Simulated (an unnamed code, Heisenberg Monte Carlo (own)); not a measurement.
## LiMnO2: the spin model worked by hand

Task: from a short table of exchange couplings for LiMnO2, derive the molecular field and what follows from it.

Main program and level: unnamed code; PBEsol with U = 2.4 eV on Mn d; plane-wave spin-polarised DFT, collinear, default PAW files, exchange couplings from one run's states.

In doubt: couplings from runs with rigid moments are approximate, which bears on exchange couplings and what follows from them.

## (1) The structure

It takes space group R-3m (No. 166, trigonal). Conventional cell: a = 3.022 Å, b = 3.022 Å, c = 14.650 Å, α = 90.00°, β = 90.00°, γ = 120.00°. Nearest to Li lie 6 O at 2.20 Å. Nearest to Mn lie 6 O at 2.07 Å. O has 3 Mn at 2.07 Å and 3 Li at 2.20 Å nearest. Farther neighbours and most contacts between anions are not listed.

## (2) What the run gave

The input, input.yaml:

```yaml
crystal:
  lattice:
    - [1.5111172702, 0.8724439627, 4.8833847127]
    - [-1.5111172702, 0.8724439627, 4.8833847127]
    - [0.0, -1.7448879254, 4.8833847127]
  atoms:
    - { symbol: Li, position: [0.5, 0.5, 0.5] }
    - { symbol: Mn, position: [0.0, 0.0, 0.0], spin: 3.6 }
    - { symbol: O, position: [0.25758, 0.25758, 0.25758] }
    - { symbol: O, position: [0.74242, 0.74242, 0.74242] }
magnetization:
  spin_polarized: true
kpoints:
  mp_grid: { grid: [10, 10, 10] }
  band_path:
    path:
      - [0.0, 0.0, 0.0]
      - [0.5, 0.5, 0.5]
      - [0.8120547875, 0.1879452125, 0.5]
      - [0.5, -0.1879452125, 0.1879452125]
      - [0.5, 0.0, 0.0]
      - [0.0, 0.0, 0.0]
      - [0.3439726063, -0.3439726063, 0.0]
    npoints: 11
hamiltonian:
  xc: pbesol
  hubbard:
    sites: [{ species: Mn, l: d, u_eff: 2.4, starting_ns: occupation_matrices }]
scf:
  occupations: { method: fermi_dirac, width: 0.02 }
  lower_state_search: "off"
output:
  write_bands: true
  eigenstates:
    nscf_kmesh: { grid: [10, 10, 10] }
    top_band: c30
    exchange_couplings: { magnetic: [{ species: Mn }] }
checkpoint:
  read: ground.run
```

The run is started by

```bash
$ dft run input.yaml --threads 2 --pin off --max-ram 5120MiB --backend cpu --events-out ev --progress --plain --runs-dir out
```

Numbers of over 12 decimals in the logs are rounded to 6 here.

What it wrote:

```text
[...]
k-point 0 ↑: bands = [... 11 lower, 5.2291, 6.5858, 6.9308, 6.9308, 6.9907, 9.6089, 9.6089, 12.6215, ... 2 higher]
  k-point 1 ↑: bands = [... 11 lower, 5.0808, 6.3023, 6.9256, 7.0121, 7.0819, 9.2818, 9.5431, 13.0834, ... 2 higher]
  k-point 2 ↑: bands = [... 11 lower, 4.8287, 5.9970, 6.7309, 7.0726, 7.0876, 8.8452, 9.4169, 14.1743, ... 2 higher]
  k-point 115 ↓: bands = [... 11 lower, 6.7823, 6.7823, 11.2888, 11.2888, 11.6443, 12.8249, 12.8249, 14.5979, ... 2 higher]
Occupation matrices written to <dir>
[key lines of the parts left out:]
SCF converged after 12 iterations
Magnetization: 4.0000 μB (17.0000 up, 13.0000 down)
Free energy (F): -5194.263660 eV
Fermi energy:    9.159196 eV
```

Elapsed: 3 min, on 2 threads of Arm Neoverse V2, shared host; peak memory 1 GiB; 5.9 min of CPU time.

This run about the ferromagnetic state, at constrained moments, gave the couplings below. The convention is E = −Σ J_ij e_i·e_j over ordered pairs of unit vectors, so every pair counts twice and J > 0 favours parallel moments. The Mn atoms that carry the moments see the same couplings, so one of them stands for all; s is +1 for neighbours whose moment is parallel in this state and −1 for opposed ones.

```tsv
distance (Å)	neighbours z	s	J (meV)
3.02	6	+1	0.446
5.19	6	+1	0.116
5.23	6	+1	0.435
6.00	6	+1	0.828
6.04	6	+1	3.59
6.72	12	+1	0.343
7.96	12	+1	0.0268
8.00	12	+1	-0.0147
8.52	6	+1	0.238
```

Shells beyond 8.52 Å are left out: from this cut on the running sum stays, over the next shells, within 2.5 % of the sum out to 11.6 Å, so closeness to the program's value is partly built in; the exercise shows the formula.

## (3) The molecular field

Replace the neighbours of one spin by their thermal mean, ⟨e_j⟩ = s_j m ẑ. Since each pair enters the energy twice, the spin feels E = −h e_z with h = 2 J₀ m and J₀ = Σ z s J. A classical unit vector in this field has m = L(h/k_BT), and the Langevin function starts as L(x) ≈ x/3. A solution with m ≠ 0 first appears where 2 J₀/(3 k_BT) = 1.

| distance (Å) | z × s × J | term (meV) | running J₀ (meV) | 2 J₀/3k_B (K) |
| --- | --- | --- | --- | --- |
| 3.02 | 6 × (+1) × (0.446) | 2.68 | 2.68 | 20.7 |
| 5.19 | 6 × (+1) × (0.116) | 0.696 | 3.37 | 26.1 |
| 5.23 | 6 × (+1) × (0.435) | 2.61 | 5.98 | 46.3 |
| 6.00 | 6 × (+1) × (0.828) | 4.97 | 10.9 | 84.7 |
| 6.04 | 6 × (+1) × (3.59) | 21.5 | 32.5 | 251 |
| 6.72 | 12 × (+1) × (0.343) | 4.12 | 36.6 | 283 |
| 7.96 | 12 × (+1) × (0.0268) | 0.322 | 36.9 | 286 |
| 8.00 | 12 × (+1) × (-0.0147) | -0.176 | 36.8 | 284 |
| 8.52 | 6 × (+1) × (0.238) | 1.43 | 38.2 | 295 |

With k_B = 0.08617 meV/K: T = 2 × 38.18 / (3 × 0.08617) = 295 K. The program, summing all shells, gives 295 K.

## (4) A magnon energy

A small precession e_i ∝ exp(iq·R_i) about the ferromagnet obeys ħω(q) = (2g/μ)[J(0) − J(q)], without damping, with g = 2, μ = 3.995 the moment in Bohr magnetons that a rotation carries, and J(q) = Σ J cos(q·R). At the point S0, q = (0.344, -0.344, 0.000) in fractions of the reciprocal vectors:

| distance (Å) | z | Σ cos(q·R) | (z − Σ cos) × J (meV) |
| --- | --- | --- | --- |
| 3.02 | 6 | -2.99 | 4.01 |
| 5.19 | 6 | -0.23 | 0.722 |
| 5.23 | 6 | 5.92 | 0.0351 |
| 6.00 | 6 | 0.48 | 4.57 |
| 6.04 | 6 | -2.94 | 32.1 |
| 6.72 | 12 | 0.17 | 4.06 |
| 7.96 | 12 | -1.15 | 0.353 |
| 8.00 | 12 | -5.82 | -0.262 |
| 8.52 | 6 | -0.85 | 1.63 |

The sum is 47.2 meV, so ħω = 4 × 47.21 / 3.995 = 47.3 meV. The program's branch has 47.3 meV there.

## (5) A check against total energies

The energy of a collinear order is −Σ z s J a spin, with the signs s of that order. Summed by program over every pair out to 11.6 Å, against the free energies of self-consistent runs at a smearing of 0.02 eV (meV a magnetic atom, above «ferro +»; q in fractions of the reciprocal vectors of the smallest cell; some runs did not keep their typed orbital occupations):

| typed order | from the couplings | self-consistent | largest moment (μB) |
| --- | --- | --- | --- |
| antiferro q=(0,1/2,1/2) +− | 13.5 | 0.262 | 3.49 |
| antiferro q=(0,0,1/2) +− | 22.9 | 3.38 | 3.48 |
| antiferro q=(1/2,1/2,1/2) +− | 22.9 | 32.8 | 3.55 |

## (6) Results

- J₀ from the table: 38.2 meV
- mean-field temperature by hand: 295 K
- mean-field temperature of the program: 295 K
- magnon at S0, by hand and by the program: 47.3 and 47.3 meV

What this shows: The table gives J₀ = 38.2 meV and a mean-field temperature of 295 K, 0.0014 % from the program's value. Summed by distance, the neighbours at 6.04 Å support the order most, with 21.5 meV. The couplings miss the energies of the other orders by up to 5058 %; leaving out the last 1 Å of pairs moves the sums by up to 0.185 meV. Fluctuations lower the estimate: 258 K by Tyablikov, 236 K by Monte Carlo (own code), smoothed heat-capacity peak and 261 K by its susceptibility peak, against 295 K in mean field.

**Limits.** In sibling runs with other settings (the kind of rotation and the functional; 1 of 4 at rigid moments) the mean-field temperature, where this order stays the lowest by its couplings, runs from 261 to 310 K. This exercise is set only for crystals whose listed pairs give the program's mean-field value within 4 %, so that agreement is no test of the method. Temperatures are for classical spins of fixed length. The cell is a computed entry of a database, at its computed volume; whether it is the phase that this substance takes at low temperature was not checked, so the results belong to this structure alone. The program's own search for lower states was off in the run that this rests on. This state has no gap, for one spin at least. Whether the real crystal is a metal was not checked: correlation or a distortion that this level or cell lacks can open a gap in such compounds, and a U can create order in a metal.

[Logs and program files are shortened in this print: banners, set-up blocks, solver, clock and traceback lines can be left out without a mark of their own.]

[Logs are printed without paths, hosts, clocks, repeated set-up lines and the standing remarks that a program may print on its own settings, such as how far it seeks lower states.]

[Hosts, paths, dates, database ids (printed as entryN), source tags and the programs' standing remarks are cut or masked in the printed files.]

[Where a cell is said to come from a database of computed structures, the database is the Materials Project.]
